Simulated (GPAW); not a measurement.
An input for GPAW 26.7.0 (SnSe2 (P-3m1)):

```python
import json
import numpy as np
from gpaw.mpi import world
from gpaw.response.g0w0 import G0W0

gw = G0W0('full.gpw',
    filename='gw',
    kpts=[0, 22],
    bands=(11, 15),
    ecut=60,
    nbands=81,
    integrate_gamma='WS',
    ppa=True,
    xc='rALDA',
    fxc_mode='GWG')
gw.calculate()
res = {mode: {k: v for k, v in r.items() if k != 'sigma_eskwn'}
       for mode, r in gw.all_results.items()}

if world.rank == 0:
    with open('result.json', 'w') as f:
        json.dump(res, f, default=lambda x: x.tolist())
```

```sh
mpirun -n 8 gpaw python run.py
```

The stored states that it reads are on a 6×6×4 mesh. It takes space group P-3m1 (No. 164, trigonal). The conventional cell has a = 3.811 Å, b = 3.811 Å, c = 6.136 Å, α = 90.00°, β = 90.00°, γ = 120.00°. Sn has 6 Se at 2.68 Å nearest. Nearest to Se lie 3 Sn at 2.68 Å. Farther neighbours and most contacts between anions are not listed.

Q: How long will it take on 8 MPI ranks of AMD EPYC 7R43, shared host, and how much memory?

It took 92 s; on shared hardware allow 46 s to 3.1 min. Peak host memory was 4.3 GiB.

The screening grows as filled bands × empty bands × pairs of k points, times the square of the screening basis for the matrix.

[Paths, hosts, dates, memory and timing lines, banners, echoed tables and standing remarks are left out of the program output.]

[Logs are printed without paths, hosts, clocks, repeated set-up lines and the standing remarks that a program may print on its own settings, such as how far it seeks lower states.]

[Runs of the session that timed out or met a known fault of the program may be left out.]

[Hosts, paths, dates, database ids (printed as entryN), source tags and the programs' standing remarks are cut or masked in the printed files.]
